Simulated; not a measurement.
# NaBH6N2: valence-band photoemission, part 5 of 6

What would valence photoemission of NaBH6N2 look like, and what sets its shape?

DFT, r2SCAN, plane-wave PAW, default files, scalar-relativistic (the session's first sound run).

So far. Step 3 (With PBEsol): At this level the gap is 4.17 eV on the path. Step 4 (With LDA): At this level the gap is 3.98 eV on the path.

### 5. A coarser DOS mesh

This step: DFT, r2SCAN, plane-wave PAW, default files, scalar-relativistic.

A coarser mesh is cheaper; this run shows what it does to the DOS.

Contents of input.yaml:

```yaml
crystal:
  lattice:
    - [4.97456, 0.0, 0.0]
    - [0.0, 7.9607, 0.0]
    - [-4.3569432416, 0.0, 9.2730450743]
  atoms:
    - { symbol: Na, position: [0.6343, 0.59068, 0.82615] }
    - { symbol: Na, position: [0.3657, 0.09068, 0.67385] }
    - { symbol: Na, position: [0.3657, 0.40932, 0.17385] }
    - { symbol: Na, position: [0.6343, 0.90932, 0.32615] }
    - { symbol: "N", position: [0.2004, 0.9066, 0.8104] }
    - { symbol: "N", position: [0.7996, 0.4066, 0.6896] }
    - { symbol: "N", position: [0.7996, 0.0934, 0.1896] }
    - { symbol: "N", position: [0.2004, 0.5934, 0.3104] }
    - { symbol: "N", position: [0.42721, 0.80537, 0.92211] }
    - { symbol: "N", position: [0.57279, 0.30537, 0.57789] }
    - { symbol: "N", position: [0.57279, 0.19463, 0.07789] }
    - { symbol: "N", position: [0.42721, 0.69463, 0.42211] }
    - { symbol: B, position: [0.3295, 0.7408, 0.03695] }
    - { symbol: B, position: [0.6705, 0.2408, 0.46305] }
    - { symbol: B, position: [0.6705, 0.2592, 0.96305] }
    - { symbol: B, position: [0.3295, 0.7592, 0.53695] }
    - { symbol: H, position: [0.0614, 0.9564, 0.8521] }
    - { symbol: H, position: [0.9386, 0.4564, 0.6479] }
    - { symbol: H, position: [0.9386, 0.0436, 0.1479] }
    - { symbol: H, position: [0.0614, 0.5436, 0.3521] }
    - { symbol: H, position: [0.1314, 0.6342, 0.9836] }
    - { symbol: H, position: [0.8686, 0.1342, 0.5164] }
    - { symbol: H, position: [0.8686, 0.3658, 0.0164] }
    - { symbol: H, position: [0.1314, 0.8658, 0.4836] }
    - { symbol: H, position: [0.0699, 0.826, 0.73014] }
    - { symbol: H, position: [0.9301, 0.326, 0.76986] }
    - { symbol: H, position: [0.9301, 0.174, 0.26986] }
    - { symbol: H, position: [0.0699, 0.674, 0.23014] }
    - { symbol: H, position: [0.6073, 0.88349, 0.96728] }
    - { symbol: H, position: [0.3927, 0.38349, 0.53272] }
    - { symbol: H, position: [0.3927, 0.11651, 0.03272] }
    - { symbol: H, position: [0.6073, 0.61651, 0.46728] }
    - { symbol: H, position: [0.5446, 0.6762, 0.13717] }
    - { symbol: H, position: [0.4554, 0.1762, 0.36283] }
    - { symbol: H, position: [0.4554, 0.3238, 0.86283] }
    - { symbol: H, position: [0.5446, 0.8238, 0.63717] }
    - { symbol: H, position: [0.227, 0.8558, 0.0866] }
    - { symbol: H, position: [0.773, 0.3558, 0.4134] }
    - { symbol: H, position: [0.773, 0.1442, 0.9134] }
    - { symbol: H, position: [0.227, 0.6442, 0.5866] }
kpoints:
  mp_grid: { grid: [4, 4, 2] }
scf:
  occupations: { method: fermi_dirac, width: 0.02 }
  n_extra_bands: 40
hamiltonian:
  xc: r2scan
  pseudopotentials: { kind: paw }
output:
  forces: true
  stress: true
  dos:
    projected:
      site_lists:
        Na: [0, 1, 2, 3]
        "N": [4, 5, 6, 7, 8, 9, 10, 11]
        B: [12, 13, 14, 15]
        H: [16, 17, 18, 19, 20, 21, 22, 23, 24, 25, 26, 27, 28, 29, 30, 31, 32, 33, 34, 35, 36, 37, 38, 39]
    de: 0.05
    e_range: [-30, 12]
    nscf_kmesh: { grid: [4, 2, 2] }
```

On the command line:

```sh
$ dft run input.yaml --threads 4 --pin off --max-ram 8192MiB --backend cpu --events-out ev --progress --plain --runs-dir out
```

Numbers of over 12 decimals in the logs are rounded to 6 here.

Output:

```text
[...]
Crystal: 40 atoms, lattice volume = 367.222 Å³
Basis set: ecut = 500 eV, 9299 PW (Γ), exchange–correlation on 160×240×300 points (64 copies of the dense FFT grid, shifted against one another)
Bands: 96, of which v1, the nominal top of the filled ones, is band 56 counted from 1 (55 counted from 0)
Symmetry: 4 space group operations
[...]
k-points: 18 of 32
[...]
SCF iter   1: F=—  HF=-10052.665576 eV  |F-HF|=—  |Δ(HF+E_count)|=         —  Δρ=7.54e-3  dr2=1.52e-1  dr2_τ=1.93e0  ethr=1.77e-3  ⟨swp⟩=6.0  Hψ=7877  notcnv=0  defer=218
[...]
SCF iter   8: F=-10052.231728 eV  HF=-10052.231728 eV  |F-HF|=1.79e-8  |Δ(HF+E_count)|=   2.31e-7  Δρ=2.73e-6  dr2=2.32e-8  dr2_τ=2.58e-9  ethr=8.93e-11  ⟨swp⟩=15.3  Hψ=11311  notcnv=0
SCF 1 converged in 8 iterations: F = -10052.231728 eV  dr2 = 2.32e-8
[...]
SCF converged after 8 iterations
Free energy (F): -10052.231728 eV
[...]
Internal energy: -10052.231728 eV  (E = F + TS)
E sigma→0 (E₀):  -10052.231728 eV
Fermi energy:    2.649452 eV
[...]
--- Forces (eV/Å), atoms counted from 1 ---
  atom   1  Na    -0.05439702     0.02242561     0.00404383
  atom   2  Na     0.05439702     0.02242561    -0.00404383
  atom   3  Na     0.05439702    -0.02242561    -0.00404383
  atom   4  Na    -0.05439702    -0.02242561     0.00404383
  atom   5  N     -0.41874958    -0.18627187     0.02357509
  atom   6  N      0.41874958    -0.18627187    -0.02357509
  atom   7  N      0.41874958     0.18627187    -0.02357509
  atom   8  N     -0.41874958     0.18627187     0.02357509
  atom   9  N      0.07029208     0.28465063     0.08687536
  atom  10  N     -0.07029208     0.28465063    -0.08687536
  atom  11  N     -0.07029208    -0.28465063    -0.08687536
  atom  12  N      0.07029208    -0.28465063     0.08687536
  atom  13  B      0.02051568     0.04259162    -0.05458938
  atom  14  B     -0.02051568     0.04259162     0.05458938
  atom  15  B     -0.02051568    -0.04259162     0.05458938
  atom  16  B      0.02051568    -0.04259162    -0.05458938
  atom  17  H      0.33329287    -0.21581288    -0.15015026
  atom  18  H     -0.33329287    -0.21581288     0.15015026
  atom  19  H     -0.33329287     0.21581288     0.15015026
  atom  20  H      0.33329287     0.21581288    -0.15015026
  atom  21  H      0.08187550     0.02775513     0.06543127
  atom  22  H     -0.08187550     0.02775513    -0.06543127
  atom  23  H     -0.08187550    -0.02775513    -0.06543127
  atom  24  H      0.08187550    -0.02775513     0.06543127
  atom  25  H      0.09883531     0.20311346     0.35176918
  atom  26  H     -0.09883531     0.20311346    -0.35176918
  atom  27  H     -0.09883531    -0.20311346    -0.35176918
  atom  28  H      0.09883531    -0.20311346     0.35176918
  atom  29  H     -0.29956588    -0.18820827    -0.16948491
  atom  30  H      0.29956588    -0.18820827     0.16948491
  atom  31  H      0.29956588     0.18820827     0.16948491
  atom  32  H     -0.29956588     0.18820827    -0.16948491
  atom  33  H     -0.00820229     0.04712573    -0.05064938
  atom  34  H      0.00820229     0.04712573     0.05064938
  atom  35  H      0.00820229    -0.04712573     0.05064938
  atom  36  H     -0.00820229    -0.04712573    -0.05064938
  atom  37  H      0.06323576    -0.08420016    -0.02195712
  atom  38  H     -0.06323576    -0.08420016     0.02195712
  atom  39  H     -0.06323576     0.08420016     0.02195712
  atom  40  H      0.06323576     0.08420016    -0.02195712
  max |Σ_I F_I| component: 5.90e-17 eV/Å
--- Stress (GPa, compression-positive) ---
       -1.426113      -0.000000      -0.346659
       -0.000000      -1.416329       0.000000
       -0.346655       0.000000      -1.971428
  P = ⅓ Tr σ = -1.6046 GPa (-16.046 kbar)
--- Band table (eV; the first three rows and the last of 18) ---
  k-point 0: bands = [... 52 lower, -0.1769, -0.1761, 0.0925, 0.2753, 5.1316, 5.6688, 5.6722, 5.9267, ... 36 higher]
  k-point 1: bands = [... 52 lower, -0.2046, -0.2046, 0.1836, 0.1836, 5.2647, 5.2647, 6.2811, 6.2811, ... 36 higher]
  k-point 2: bands = [... 52 lower, -0.1864, -0.1782, 0.1292, 0.2590, 5.2691, 5.6995, 5.7714, 5.8157, ... 36 higher]
  k-point 17: bands = [... 52 lower, -0.1759, -0.1759, 0.0335, 0.0335, 5.7078, 5.7078, 6.1365, 6.1365, ... 36 higher]
```

It took 26 s on 4 threads of Intel Xeon at 2.60GHz (Ice Lake), shared host; peak memory 2.2 GiB.

A gap read on the k-mesh alone can miss the band edges.

Numbers from this step:

```yaml
free_energy: -10052.2317 eV
fermi_energy: 2.649 eV
pressure: -1.605 GPa
gap_on_the_k_mesh: 4.738 eV
share_of_occupied_states_in_no_projected_shell: 0.0057 of the occupied states in the window
```

Maxima picked by a test of local sharpness, so broad peaks and shoulders can be missing; peaks within 0.45 eV of a curve's cut are left out. Valence peaks, by row, the first 40 of 59 rows:

```
photon energy (eV)  binding energy (eV)  height (% of the maximum within 13 eV)  main shell  its share (%)
              21.2                7.926                                   61.03        N 2p          53.57
              21.2                7.276                                   64.67        N 2p          69.72
              21.2                7.026                                   63.92        N 2p          70.46
              21.2                6.126                                   99.51        N 2p          77.45
              21.2                4.526                                   56.83        N 2p          50.82
              21.2                2.626                                   81.69        H 1s          45.11
              21.2                2.126                                   67.41        H 1s          51.87
              21.2                1.026                                     100        N 2p          82.09
              21.2               0.4759                                   84.14        N 2p          72.79
              21.2               0.1259                                    80.2        N 2p          71.63
                60                22.63                                   257.7       Na 2p           99.7
                60                19.18                                   41.74        N 2s           72.9
                60                13.88                                   49.16        N 2s          62.38
                60                7.926                                   52.19        N 2p          68.39
                60                7.276                                    56.9        N 2p          86.48
                60                7.026                                   55.73        N 2p          88.19
                60                6.126                                   90.45        N 2p          92.95
                60                4.726                                   41.97        N 2p          71.15
                60                4.526                                   44.78        N 2p           70.4
                60                2.676                                   40.96        N 2p          53.87
                60                1.026                                     100        N 2p          89.55
                60               0.4759                                   76.25        N 2p          87.61
                60               0.1259                                   71.75        N 2p          87.34
              1254                22.63                                   899.8       Na 2p           99.3
              1254                19.18                                   420.1        N 2s          95.82
              1254                13.88                                   420.2        N 2s          96.55
              1254                7.926                                   74.42        B 2s          70.65
              1254                7.326                                   39.59        N 2p          36.98
              1254                6.126                                   35.17        N 2p          73.71
              1254                4.726                                   64.78        N 2s          64.03
              1254                4.526                                    68.8        N 2s          64.01
              1254                2.626                                   33.97        N 2s          61.05
              1254                1.076                                     100        N 2s          65.62
              1254               0.4759                                    72.7        N 2s          63.82
              1254               0.1259                                   65.37        N 2s          62.98
              1487                22.63                                   807.3       Na 2p          99.17
              1487                19.18                                   440.3        N 2s          96.33
              1487                13.88                                   441.4        N 2s          96.86
              1487                7.926                                   74.25        B 2s          72.16
              1487                7.326                                   38.24        B 2s          34.23
```

Spectra as before, but with a recipe of its own (widths, and in some runs the light), which changes peak heights and what is resolved: Gaussian 0.2 eV, Lorentzian 0.1 eV plus 0.03 times the binding energy, linear light, analyser at 10°, Fermi edge at 20 K; some photon energies differ too.

### 6. Other settings: hamiltonian.dispersion = "d3bjatm"

This step: DFT, r2SCAN, plane-wave PAW, default files, scalar-relativistic; changed: hamiltonian.dispersion = "d3bjatm".

Some settings are changed to see whether the read-outs move.

input.yaml: that of step 5 with these lines changed.

```diff
@@ -54,2 +54,3 @@
   pseudopotentials: { kind: paw }
+  dispersion: d3bjatm
 output:
@@ -66,2 +67,2 @@
     e_range: [-30, 12]
-    nscf_kmesh: { grid: [4, 2, 2] }
+    nscf_kmesh: { grid: [8, 4, 4] }
```

Output:

```text
[...]
Crystal: 40 atoms, lattice volume = 367.222 Å³
Basis set: ecut = 500 eV, 9299 PW (Γ), exchange–correlation on 160×240×300 points (64 copies of the dense FFT grid, shifted against one another)
Bands: 96, of which v1, the nominal top of the filled ones, is band 56 counted from 1 (55 counted from 0)
Symmetry: 4 space group operations
[...]
k-points: 18 of 32
[...]
SCF iter   1: F=—  HF=-10053.944841 eV  |F-HF|=—  |Δ(HF+E_count)|=         —  Δρ=7.54e-3  dr2=1.52e-1  dr2_τ=1.93e0  ethr=1.77e-3  ⟨swp⟩=6.0  Hψ=7877  notcnv=0  defer=218
[...]
SCF iter   8: F=-10053.510993 eV  HF=-10053.510993 eV  |F-HF|=1.79e-8  |Δ(HF+E_count)|=   2.31e-7  Δρ=2.73e-6  dr2=2.32e-8  dr2_τ=2.58e-9  ethr=8.93e-11  ⟨swp⟩=15.3  Hψ=11311  notcnv=0
SCF 1 converged in 8 iterations: F = -10053.510993 eV  dr2 = 2.32e-8
[...]
SCF converged after 8 iterations
Free energy (F): -10053.510993 eV
[...]
Internal energy: -10053.510993 eV  (E = F + TS)
E sigma→0 (E₀):  -10053.510993 eV
Fermi energy:    2.649452 eV
[...]
--- Forces (eV/Å), atoms counted from 1 ---
  atom   1  Na    -0.05385936     0.02313086     0.00375342
  atom   2  Na     0.05385936     0.02313086    -0.00375342
  atom   3  Na     0.05385936    -0.02313086    -0.00375342
  atom   4  Na    -0.05385936    -0.02313086     0.00375342
  atom   5  N     -0.41996494    -0.18507266     0.02344371
  atom   6  N      0.41996494    -0.18507266    -0.02344371
  atom   7  N      0.41996494     0.18507266    -0.02344371
  atom   8  N     -0.41996494     0.18507266     0.02344371
  atom   9  N      0.07115366     0.28416095     0.08714191
  atom  10  N     -0.07115366     0.28416095    -0.08714191
  atom  11  N     -0.07115366    -0.28416095    -0.08714191
  atom  12  N      0.07115366    -0.28416095     0.08714191
  atom  13  B      0.02040976     0.04286542    -0.05449607
  atom  14  B     -0.02040976     0.04286542     0.05449607
  atom  15  B     -0.02040976    -0.04286542     0.05449607
  atom  16  B      0.02040976    -0.04286542    -0.05449607
  atom  17  H      0.33212453    -0.21485073    -0.14975074
  atom  18  H     -0.33212453    -0.21485073     0.14975074
  atom  19  H     -0.33212453     0.21485073     0.14975074
  atom  20  H      0.33212453     0.21485073    -0.14975074
  atom  21  H      0.08140245     0.02789957     0.06533636
  atom  22  H     -0.08140245     0.02789957    -0.06533636
  atom  23  H     -0.08140245    -0.02789957    -0.06533636
  atom  24  H      0.08140245    -0.02789957     0.06533636
  atom  25  H      0.09754339     0.20298957     0.35155354
  atom  26  H     -0.09754339     0.20298957    -0.35155354
  atom  27  H     -0.09754339    -0.20298957    -0.35155354
  atom  28  H      0.09754339    -0.20298957     0.35155354
  atom  29  H     -0.29836590    -0.18801851    -0.16859835
  atom  30  H      0.29836590    -0.18801851     0.16859835
  atom  31  H      0.29836590     0.18801851     0.16859835
  atom  32  H     -0.29836590     0.18801851    -0.16859835
  atom  33  H     -0.00726954     0.04724303    -0.05049786
  atom  34  H      0.00726954     0.04724303     0.05049786
  atom  35  H      0.00726954    -0.04724303     0.05049786
  atom  36  H     -0.00726954    -0.04724303    -0.05049786
  atom  37  H      0.06145945    -0.08276803    -0.02249908
  atom  38  H     -0.06145945    -0.08276803     0.02249908
  atom  39  H     -0.06145945     0.08276803     0.02249908
  atom  40  H      0.06145945     0.08276803    -0.02249908
  max |Σ_I F_I| component: 1.39e-17 eV/Å
--- Stress (GPa, compression-positive) ---
       -1.930504      -0.000000      -0.354228
       -0.000000      -1.914441       0.000000
       -0.354225       0.000000      -2.466896
  P = ⅓ Tr σ = -2.1039 GPa (-21.039 kbar)
--- Band table (eV; the first three rows and the last of 18) ---
  k-point 0: bands = [... 52 lower, -0.1769, -0.1761, 0.0925, 0.2753, 5.1316, 5.6688, 5.6722, 5.9267, ... 36 higher]
  k-point 1: bands = [... 52 lower, -0.2046, -0.2046, 0.1836, 0.1836, 5.2647, 5.2647, 6.2811, 6.2811, ... 36 higher]
  k-point 2: bands = [... 52 lower, -0.1864, -0.1782, 0.1292, 0.2590, 5.2691, 5.6995, 5.7714, 5.8157, ... 36 higher]
  k-point 17: bands = [... 52 lower, -0.1759, -0.1759, 0.0335, 0.0335, 5.7078, 5.7078, 6.1365, 6.1365, ... 36 higher]
```

Wall time 48 s (4 threads); peak memory 2.4 GiB; 3.1 min of CPU time.

This step gave:

| Quantity | Value |
| --- | --- |
| free energy | -10053.5110 eV |
| pressure | -2.104 GPa |

(Continued in part 6 of 6.)

[Logs are printed without paths, hosts, clocks, repeated set-up lines and the standing remarks that a program may print on its own settings, such as how far it seeks lower states.]

[Hosts, paths, dates, database ids (printed as entryN), source tags and the programs' standing remarks are cut or masked in the printed files.]

[Maps of the electrostatic potential energy from the program leave out the sawtooth potential of an applied field or a dipole correction, so their vacuum need not be flat; work functions include it.]

[Peak lists hold at most the 14 tallest peaks of each spectrum; further lines can be left out.]
